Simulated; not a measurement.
# BaCu2SnS4 (P3_121): band gap by G0W0 on r2SCAN, part 2 of 2

Wanted: the gap of BaCu2SnS4 (P3_121) with a many-body correction, and the time that it takes.

r2SCAN, then G0W0 on it, plane waves, PAW. Known limits of the many-body steps: finite bands, screening cutoff and k mesh; no spin-orbit coupling in G0W0; d shells not analysed; screening cutoff under 40 eV in some runs.

So far. Step 2 (The r2SCAN band structure): Over mesh and path the gap is 0.632 eV, from k = (0.000, 0.000, 0.167) to k = Γ. The least direct gap found is 0.642 eV, at k = Γ.

In doubt: one-shot GW on d or f shells is unsure (step 3), so the values of those runs are not to be relied on; masses and optical values from hybrid runs of this build are listed as unsure (in some of the runs), which bears on the screening that GW takes from such a start.

## 3. G0W0 on the 6×6×2 mesh

G0W0 replaces the xc potential by a self-energy built once from the orbitals of the start. Levels are corrected in the window of bands that the input names, at points of the mesh.

This step: G0W0 on r2SCAN, plane waves, PAW.

input.yaml

```yaml
crystal:
  lattice:
    - [6.4365004231, 0.0, 0.0]
    - [-3.2182502115, 5.5741728779, 0.0]
    - [0.0, 0.0, 15.830995]
  atoms:
    - { symbol: Ba, position: [0.426402, 0.426402, 0.5] }
    - { symbol: Ba, position: [0.0, 0.573598, 0.16666667] }
    - { symbol: Ba, position: [0.573598, 0.0, 0.83333333] }
    - { symbol: Cu, position: [0.369782, 0.43384, 0.745199] }
    - { symbol: Cu, position: [0.935942, 0.56616, 0.92146767] }
    - { symbol: Cu, position: [0.43384, 0.369782, 0.254801] }
    - { symbol: Cu, position: [0.064058, 0.630218, 0.41186567] }
    - { symbol: Cu, position: [0.56616, 0.935942, 0.07853233] }
    - { symbol: Cu, position: [0.630218, 0.064058, 0.58813433] }
    - { symbol: Sn, position: [0.704992, 0.0, 0.33333333] }
    - { symbol: Sn, position: [0.0, 0.704992, 0.66666667] }
    - { symbol: Sn, position: [0.295008, 0.295008, 0.0] }
    - { symbol: S, position: [0.765195, 0.65191, 0.335819] }
    - { symbol: S, position: [0.886715, 0.234805, 0.00248567] }
    - { symbol: S, position: [0.34809, 0.113285, 0.66915233] }
    - { symbol: S, position: [0.113285, 0.34809, 0.33084767] }
    - { symbol: S, position: [0.234805, 0.886715, 0.99751433] }
    - { symbol: S, position: [0.65191, 0.765195, 0.664181] }
    - { symbol: S, position: [0.939587, 0.440447, 0.54641] }
    - { symbol: S, position: [0.50086, 0.060413, 0.21307667] }
    - { symbol: S, position: [0.060413, 0.50086, 0.78692333] }
    - { symbol: S, position: [0.440447, 0.939587, 0.45359] }
    - { symbol: S, position: [0.49914, 0.559553, 0.12025667] }
    - { symbol: S, position: [0.559553, 0.49914, 0.87974333] }
kpoints:
  mp_grid: { grid: [6, 6, 2] }
hamiltonian:
  xc: r2scan
scf:
  occupations: { method: fixed }
gw:
  n_empty_bands: 1487
  ecut_chi: 110.0
  qp_bands: [v2, c2]
  qp_kpoints: band_edges
  screening: { model: contour_deformation }
```

Command:

```console
dft run input.yaml --threads 32 --pin off --max-ram 129024MiB --backend cuda --events-out ev --progress --plain --runs-dir out --devices 1 --max-vram 157GiB  # rebuilt from the run's record
```

Numbers of over 12 decimals in the logs are rounded to 6 here.

Output:

```text
GPUs: using 1 of 1 available (devices: 1).
[...]
Crystal: 24 atoms, lattice volume = 567.987 Å³
Basis set: ecut = 500 eV, 14439 PW (Γ), exchange–correlation on 192×192×480 points (64 copies of the dense FFT grid, shifted against one another)
Bands: 155, of which v1, the nominal top of the filled ones, is band 129 counted from 1 (128 counted from 0)
Symmetry: 6 space group operations
[...]
k-points: 14 of 72 (time reversal used)
[...]
SCF iter   1: F=—  HF=-86689.686037 eV  |F-HF|=—  |Δ(HF+E_count)|=         —  Δρ=2.10e-2  dr2=1.67e0  dr2_τ=7.42e-2  ethr=1.77e-3  ⟨swp⟩=4.6  Hψ=7279  notcnv=0  defer=323
[...]
SCF iter   7: F=—  HF=-86689.690633 eV  |F-HF|=—  |Δ(HF+E_count)|=   1.46e-6  Δρ=1.05e-4  dr2=5.20e-5  dr2_τ=2.66e-7  ethr=7.40e-8  ⟨swp⟩=1.2  Hψ=1913  notcnv=0  defer=277
[...]
SCF 1 converged in 9 iterations: F = -86689.690630 eV  dr2 = 3.61e-8
[...]
SCF converged after 9 iterations
[...]
ik  band        ε_KS         Σx   Σc(E_QP)       V_xc       Z   E_QP_lin       E_QP  E_QP is
     0   128      7.5711   -33.3628     4.9267   -28.3713  0.6856     7.5062     7.5064  root
     0   129      7.5711   -33.3628     4.9267   -28.3713  0.6856     7.5062     7.5064  root
     0   130      8.2130   -11.0987    -3.1191   -14.4420  0.7650     8.4386     8.4371  root
     0   131      9.1421   -13.5009    -3.0762   -16.9269  0.7414     9.4977     9.4919  root
     1   128      7.4563   -33.8879     5.1783   -28.6379  0.6808     7.3844     7.3846  root
     1   129      7.5475   -32.6619     4.8309   -27.7506  0.6867     7.4669     7.4671  root
     1   130      8.7153   -13.4439    -2.7383   -16.4531  0.7502     8.9889     8.9863  root
     1   131      8.7153   -13.4439    -2.7383   -16.4531  0.7502     8.9889     8.9863  root
     2   128      7.3119   -33.9647     5.3313   -28.5471  0.6767     7.2253     7.2257  root
     2   129      7.4761   -33.4535     5.0379   -28.3445  0.6827     7.4048     7.4050  root
     2   130      8.6962   -14.0061    -2.5403   -16.8108  0.7485     8.9630     8.9606  root
     2   131      9.1176   -13.4986    -3.0658   -16.9175  0.7422     9.4765     9.4706  root
     3   128      7.3894   -33.9001     5.2414   -28.5819  0.6789     7.3123     7.3126  root
     3   129      7.4179   -32.9458     4.9961   -27.8663  0.6824     7.3342     7.3345  root
     3   130      8.8853   -13.8258    -2.7961   -16.9299  0.7453     9.1971     9.1933  root
     3   131      8.9439   -13.8185    -2.7862   -16.9082  0.7441     9.2511     9.2474  root
     4   128      7.1833   -33.8389     5.4619   -28.2780  0.6721     7.0839     7.0843  root
     4   129      7.3103   -33.7879     5.2982   -28.4058  0.6766     7.2261     7.2264  root
     4   130      8.9778   -13.9467    -2.8925   -17.1840  0.7423     9.3280     9.3226  root
     4   131      9.0538   -13.4435    -3.0764   -16.8827  0.7435     9.4229     9.4166  root
     5   128      7.1970   -34.2683     5.4929   -28.6938  0.6715     7.1151     7.1154  root
     5   129      7.2554   -33.5359     5.2934   -28.1537  0.6753     7.1663     7.1666  root
     5   130      8.9984   -14.1749    -2.8704   -17.4001  0.7420     9.3590     9.3532  root
     5   131      9.0455   -13.5144    -3.0325   -16.9000  0.7423     9.4045     9.3986  root
     6   128      7.1654   -34.3425     5.5817   -28.6714  0.6701     7.0757     7.0761  root
     6   129      7.1868   -33.3219     5.3352   -27.8886  0.6736     7.0883     7.0887  root
     6   130      8.8984   -14.1244    -2.8440   -17.3261  0.7453     9.2616     9.2560  root
     6   131      9.0282   -13.0051    -3.1882   -16.5532  0.7447     9.3942     9.3881  root
     7   128      7.1321   -34.6732     5.6485   -28.9436  0.6685     7.0507     7.0510  root
     7   129      7.1459   -33.5987     5.4330   -28.0694  0.6707     7.0491     7.0496  root
     7   130      8.9672   -13.2793    -3.0980   -16.7378  0.7455     9.3337     9.3277  root
     7   131      8.9800   -14.3932    -2.8054   -17.5575  0.7427     9.3448     9.3390  root
     8   128      7.2319   -33.4216     5.3418   -27.9787  0.6749     7.1304     7.1309  root
     8   129      7.3470   -33.8433     5.2551   -28.5109  0.6777     7.2695     7.2698  root
     8   130      8.9532   -13.7525    -2.8477   -16.9211  0.7436     9.2786     9.2741  root
     8   131      9.0670   -13.5016    -3.0427   -16.9044  0.7433     9.4333     9.4272  root
     9   128      7.2645   -33.5598     5.2944   -28.1769  0.6754     7.1756     7.1759  root
     9   129      7.3493   -34.0085     5.3195   -28.6076  0.6773     7.2676     7.2679  root
     9   130      9.0086   -13.5619    -2.9394   -16.8356  0.7436     9.3479     9.3429  root
     9   131      9.0267   -14.0252    -2.9255   -17.3039  0.7411     9.3857     9.3799  root
[...]
11   128      7.1564   -34.4118     5.6390   -28.6792  0.6690     7.0624     7.0628  root
    11   129      7.2280   -34.0876     5.4710   -28.5274  0.6727     7.1384     7.1387  root
    11   130      8.9325   -13.4729    -2.9858   -16.8088  0.7464     9.2880     9.2826  root
    11   131      8.9672   -13.9064    -2.9359   -17.2030  0.7441     9.3338     9.3279  root
    12   128      7.1863   -33.9825     5.5100   -28.3760  0.6717     7.0895     7.0899  root
    12   129      7.1863   -33.9825     5.5100   -28.3760  0.6717     7.0895     7.0899  root
    12   130      8.7673   -13.4474    -2.9126   -16.7004  0.7506     9.1125     9.1077  root
    12   131      9.1724   -13.4087    -3.1524   -16.9306  0.7405     9.5488     9.5419  root
    13   128      7.2063   -34.6005     5.6493   -28.8602  0.6703     7.1149     7.1152  root
    13   129      7.2063   -34.6005     5.6493   -28.8602  0.6703     7.1149     7.1152  root
    13   130      8.8963   -13.5294    -2.9698   -16.8507  0.7474     9.2532     9.2478  root
    13   131      8.8963   -13.5294    -2.9698   -16.8507  0.7474     9.2532     9.2478  root
```

Run time: 7 min. Hardware: 1 × NVIDIA GB200 with 32 threads of Arm Neoverse V2, shared host; peak memory 18 GiB; 18 min of CPU time.

Numbers from this step:

```yaml
bands_summed: 1616
rpa_eps_infinity_on_this_mesh_eigenvalues: 7.579, 8.444, 8.444
plane_waves_in_the_screening_matrix: 1515
q_points_in_the_mesh: 72
g0w0_gap_over_the_corrected_points: 0.9308 eV
k_of_the_valence_top: 0, 0, 0
k_of_the_conduction_bottom: 0, 0, 0
starting_gap_on_the_mesh: 0.6419 eV
z_at_the_valence_top: 0.6856
z_at_the_conduction_bottom: 0.7650
least_direct_g0w0_gap_over_the_corrected_points: 0.9308 eV
```

Over all 14 irreducible mesh points the G0W0 gap is 0.931 eV, direct, at k = Γ. The r2SCAN gap of this run on the mesh is 0.642 eV. The two states that bound the G0W0 gap lie that far apart at the start, so the correction of the gap is 0.931 − 0.642 = +0.289 eV.

Labels follow the order of the start: v1 is the top filled band, c1 the lowest empty one; levels that stay degenerate share a row, the window can cut a multiplet, doubted levels are not marked in this list, bands outside the window were not corrected, and the list may be a part of the corrected levels. The levels before and after the correction (eV, zero at the valence-band top of each column):

```csv
,conduction bottom,valence top
Kohn-Sham,0.64,0.00
G0W0,0.93,0.00
```

```csv
,level,occupation,energy (eV)
Kohn-Sham,Γ v2-v1,2,0.000
Kohn-Sham,Γ c1,0,0.642
Kohn-Sham,Γ c2,0,1.571
G0W0,Γ v2-v1,2,0.000
G0W0,Γ c1,0,0.931
G0W0,Γ c2,0,1.986
```

The parts of the quasiparticle energy for the two states that bound the G0W0 gap, in eV on the run's own scale (QP = start + Σx + Σc − Vxc, with Σc at the quasiparticle energy):

```csv
edge,k,band,start,Σx,Σc,Vxc,Z,QP
valence top,Γ,128,7.571,−33.363,4.927,−28.371,0.686,7.506
conduction bottom,Γ,130,8.213,−11.099,−3.119,−14.442,0.765,8.437
```

## 4. Spin-orbit coupling in r2SCAN

This run has two-component orbitals with spin-orbit coupling.

This step: DFT, r2SCAN with spin-orbit coupling, plane waves, PAW.

input.yaml, as its differences from that of step 3:

```diff
@@ -32,2 +32,12 @@
   mp_grid: { grid: [6, 6, 2] }
+  band_path:
+    path:
+      - [0.0, 0.0, 0.0]
+      - [0.5, 0.0, 0.0]
+      - [0.33333333, 0.33333333, 0.0]
+      - [0.0, 0.0, 0.5]
+      - [0.5, 0.0, 0.5]
+      - [0.33333333, 0.33333333, 0.5]
+      - [0.0, 0.0, 0.1666666667]
+    npoints: 1
 hamiltonian:
@@ -35,8 +45,10 @@
 scf:
-  occupations: { method: fixed }
-gw:
-  n_empty_bands: 1487
-  ecut_chi: 110.0
-  qp_bands: [v2, c2]
-  qp_kpoints: band_edges
-  screening: { model: contour_deformation }
+  occupations: { method: fermi_dirac, width: 0.02 }
+  n_extra_bands: 24
+magnetization:
+  noncollinear: true
+  spin_orbit: true
+output:
+  eigenvalues: true
+  forces: true
+  stress: true
```

Output:

```text
[...]
GPUs: using 1 of 1 available (devices: 1).
[...]
non-collinear run that drives no moment, with spin-orbit: no starting moment large enough to seed its density (crystal.atoms[].spin), no starting occupations that ask for one, no magnetisation constraint and no magnetic field, so the semilocal B_xc is pinned to zero
[...]
Crystal: 24 atoms, lattice volume = 567.987 Å³
Basis set: ecut = 500 eV, 14439 PW (Γ), exchange–correlation on 192×192×480 points (64 copies of the dense FFT grid, shifted against one another)
Bands: 282, of which v1, the nominal top of the filled ones, is band 258 counted from 1 (257 counted from 0)
Symmetry: 6 space group operations + 6 with time reversal
[...]
k-points: 14 of 72 (time reversal used)
Projection manifold: j_resolved (fully-relativistic pseudo-atomic orbitals)
[...]
SCF iter   1: F=—  HF=-86609.446475 eV  |F-HF|=—  |Δ(HF+E_count)|=         —  Δρ=4.40e-2  dr2=1.74e1  dr2_τ=3.91e-2  dr2_m=0.00e0 (ungated)  ethr=3.10e-3  |M|=0.00e0 ∫|m|=0.00e0 μB  |m|>n=0.0e0 m-floor=0.0e0 τ_xc=0.0e0  β_m=0.30  ⟨swp⟩=8.9  Hψ=22340  notcnv=0  defer=16
[...]
spin=Noncollinear: Resta preconditioning applied to the charge; magnetization (m_x, m_y, m_z) channels mix plain (no charge-response kernel on spin).
[...]
site 5: m = (+0.0000, +0.0000, +0.0000) μB, |m| = 0.0000 μB  (R = 0.96 Å)
  site 6: m = (+0.0000, +0.0000, +0.0000) μB, |m| = 0.0000 μB  (R = 0.96 Å)
  site 7: m = (+0.0000, +0.0000, +0.0000) μB, |m| = 0.0000 μB  (R = 0.96 Å)
[...]
site 20: m = (+0.0000, +0.0000, +0.0000) μB, |m| = 0.0000 μB  (R = 0.96 Å)
  site 21: m = (+0.0000, +0.0000, +0.0000) μB, |m| = 0.0000 μB  (R = 0.96 Å)
  site 22: m = (+0.0000, +0.0000, +0.0000) μB, |m| = 0.0000 μB  (R = 0.96 Å)
  site 23: m = (+0.0000, +0.0000, +0.0000) μB, |m| = 0.0000 μB  (R = 0.96 Å)
Free energy (F): -86605.110081 eV
[...]
Internal energy: -86605.110081 eV  (E = F + TS)
E sigma→0 (E₀):  -86605.110081 eV
Fermi energy:    7.906310 eV
[...]
--- Forces (eV/Å), atoms counted from 1 ---
  atom   1  Ba     0.00056122     0.00097205     0.00000000
  atom   2  Ba     0.00056122    -0.00097205     0.00000000
  atom   3  Ba    -0.00112243     0.00000000     0.00000000
  atom   4  Cu     0.00048398     0.01542421     0.00390369
  atom   5  Cu     0.00048398    -0.01542421    -0.00390369
  atom   6  Cu     0.01311577     0.00813124    -0.00390369
  atom   7  Cu     0.01311577    -0.00813124     0.00390369
  atom   8  Cu    -0.01359975    -0.00729297     0.00390369
[...]
atom  21  S     -0.04502986     0.10202697    -0.14081485
  atom  22  S      0.11087288    -0.01201648    -0.14081485
  atom  23  S     -0.06584302    -0.09001049    -0.14081485
  atom  24  S     -0.04502986    -0.10202697     0.14081485
  max |Σ_I F_I| component: 6.94e-17 eV/Å
--- Stress (GPa, compression-positive) ---
       -1.443079      -0.000000      -0.000000
       -0.000000      -1.443079      -0.000000
        0.000000      -0.000000      -1.455014
  P = ⅓ Tr σ = -1.4471 GPa (-14.471 kbar)
--- Band table (eV; the first three rows and the last of 14) ---
[... rows of the band table ...]
[key lines of the parts left out:]
SCF converged after 11 iterations
Magnetization: |M| = 0.0000 μB,  M = (+0.0000, +0.0000, +0.0000) μB
```

Elapsed: 7 s, on 1 × NVIDIA GB200 with 32 threads; peak memory 3.1 GiB.

This step gave:

| Item | Value |
| --- | --- |
| pressure | -1.447 GPa |
| gap | 0.6132 eV |
| valence top at | k = (0.000, 0.000, 0.167) |
| conduction bottom at | Γ |
| least direct gap | 0.6227 eV |

Over mesh and listed points the gap is 0.613 eV, from k = (0.000, 0.000, 0.167) to k = Γ. The least direct gap found is 0.623 eV, at k = Γ. r2SCAN+SOC against r2SCAN: 0.613 − 0.632 = −0.019 eV, with the same mesh, set of files (read in its fully relativistic form for the spin-orbit run) and cutoff, and both edges at the same k points. The spin-orbit run sees mesh and listed points alone, so its gap is an upper bound: the coupling can move an edge off these points, the more so as this crystal has no centre of inversion, and the change over the zone, its sign included where it is small, is not known.

## 5. Side by side

Each gap is the least one over the points named; times are wall times on shared hosts, not benchmarks. A G0W0 time includes the run's own self-consistent start. Runs with listed points see these and the mesh alone, so an edge that moves elsewhere is missed. Rows marked * are further runs, not shown as steps, whose inputs differ from the G0W0 step on the same start in the columns given; solver thresholds can differ too.

```csv
level,mesh,"files, cutoff","bands summed, screening",points,gap (eV),valence top,conduction bottom,least direct gap (eV),time
r2SCAN,6×6×2,"soft_2 PAW, 500 eV",-,mesh and path,0.632,"(0.000, 0.000, 0.167)",Γ,0.642,4 s
r2SCAN+SOC,6×6×2,"soft_2 PAW, 500 eV",-,mesh and listed points,0.613,"(0.000, 0.000, 0.167)",Γ,0.623,7 s
G0W0@r2SCAN*,6×6×2,"soft_2 PAW, 500 eV","373, 33 eV",all 14 irreducible mesh points,1.858,Γ,Γ,1.858,63 s
G0W0@r2SCAN*,6×6×2,"soft_2 PAW, 500 eV","820, 66 eV",all 14 irreducible mesh points,1.184,Γ,Γ,1.184,2.5 min
G0W0@r2SCAN,6×6×2,"soft_2 PAW, 500 eV","1616, 110 eV",all 14 irreducible mesh points,0.931,Γ,Γ,0.931,7 min
G0W0@r2SCAN*,3×3×2,"soft_2 PAW, 500 eV","820, 66 eV",all 6 irreducible mesh points,1.133,Γ,Γ,1.133,19 s
G0W0@r2SCAN*,6×6×2,"soft_2 PAW, 500 eV","820, 66 eV, plasmon pole",all 14 irreducible mesh points,1.149,Γ,Γ,1.149,1.9 min
```

## 6. Summary of results

| Property | Result |
| --- | --- |
| r2SCAN gap over mesh and path | 0.632 eV, from k = (0.000, 0.000, 0.167) to k = Γ |
| G0W0@r2SCAN gap over all 14 irreducible mesh points | 0.931 eV, direct, at k = Γ |
| r2SCAN+SOC gap over mesh and listed points | 0.613 eV |
| GW settings | 6×6×2 mesh, 1487 empty bands, screening to 110 eV |
| known limits | finite bands, screening cutoff and k mesh; no spin-orbit coupling in G0W0; d shells not analysed; screening cutoff under 40 eV in some runs |

**Reading.** Over all 14 irreducible mesh points the G0W0 gap is 0.931 eV, direct, at k = Γ. The r2SCAN gap of this run on the mesh is 0.642 eV. The two states that bound the G0W0 gap lie that far apart at the start, so the correction of the gap is 0.931 − 0.642 = +0.289 eV. The valence state moves by 7.506 − 7.571 = −0.065 eV and the conduction state by 8.437 − 8.213 = +0.224 eV, on the run's own scale; with 373 bands the edge states move by −0.415 and +0.800 eV, so the split between the edges depends on the bands and cutoff. Over mesh and path, r2SCAN puts the valence top at k = (0.000, 0.000, 0.167), where no G0W0 correction was computed. The G0W0 gap over the whole zone is therefore not known from this run; at its settings it can only be equal to or under the 0.931 eV found, and no correction is carried over from another point. For the start itself the gap is 0.632 eV over mesh and path and 0.642 eV on the mesh of the G0W0 run. From 373 bands and 33 eV to 1616 bands and 110 eV the gap moves by 0.931 − 1.858 = −0.927 eV (rung by rung 1.858, 1.184, 0.931 eV); bands and screening cutoff rise together, so their parts are not told apart. A line in one over the bands through the two highest rungs gives 0.931 + (0.931 − 1.184) × 820 / (1616 − 820) = 0.670 eV, and through the pair below 1.184 + (1.184 − 1.858) × 373 / (820 − 373) = 0.622 eV. The two differ by 0.048 eV, not under the 0.030 eV asked, so the law does not hold well over these rungs and the limit is not known. With the 3×3×2 mesh in place of the 6×6×2 mesh and all else as in the G0W0@r2SCAN row with 820 bands, the gap differs by 1.133 − 1.184 = −0.051 eV, and that of the start by 0.640 − 0.642 = −0.002 eV. With the plasmon pole model in place of the contour deformation model and all else as in the G0W0@r2SCAN row with 820 bands, the gap differs by 1.149 − 1.184 = −0.035 eV. G0W0 on other starts in this series, not shown as steps and not all at these settings: 1.601 eV on HSE06 (6×6×2, soft_2 PAW, 820 bands, 66 eV) and 1.121 eV on LDA (6×6×2, soft_2 PAW, 820 bands, 66 eV). r2SCAN+SOC against r2SCAN: 0.613 − 0.632 = −0.019 eV, with the same mesh, set of files (read in its fully relativistic form for the spin-orbit run) and cutoff, and both edges at the same k points. The spin-orbit run sees mesh and listed points alone, so its gap is an upper bound: the coupling can move an edge off these points, the more so as this crystal has no centre of inversion, and the change over the zone, its sign included where it is small, is not known. What spin-orbit coupling does to the G0W0 levels was not computed, so no sum with the G0W0 gap is formed. The G0W0 runs are scalar-relativistic. One-shot GW is known to converge slowly in bands for compounds with shallow d shells. The cell holds Cu; the filling of the d shell and its place against the gap were not analysed here. G0W0@r2SCAN runs of this series with other atomic data on the same mesh, not shown as steps, give 1.185 eV (hard PAW, 700 eV, 832 bands, screening to 66 eV; the table's row with the same empty bands and screening cutoff has 1.184 eV); where bands and cutoffs differ too, the part of the files is not isolated. A screening cutoff under 40 eV is crude: G0W0@r2SCAN with 373 bands at 33 eV.

[Paths, hosts, dates, memory and timing lines, banners, echoed tables and standing remarks are left out of the program output.]

[Logs are printed without paths, hosts, clocks, repeated set-up lines and the standing remarks that a program may print on its own settings, such as how far it seeks lower states.]

[Runs of the session that timed out or met a known fault of the program may be left out.]

[Cells called generated may have been cut or substituted from an entry of the Crystallography Open Database or the Materials Project.]

[Hosts, paths, dates, database ids (printed as entryN), source tags and the programs' standing remarks are cut or masked in the printed files.]

[Where an RPA ε∞ is given, it is that of the G0W0 mesh and is not shown converged in it. Names of k-points follow the symmetry that the program found, which can be lower than the space group named. Band edges on a path are those of the sampled points; other points can move an edge, and change direct to indirect where valleys lie close.]

[Hybrid gaps are those of their k-mesh and are not shown converged in it.]
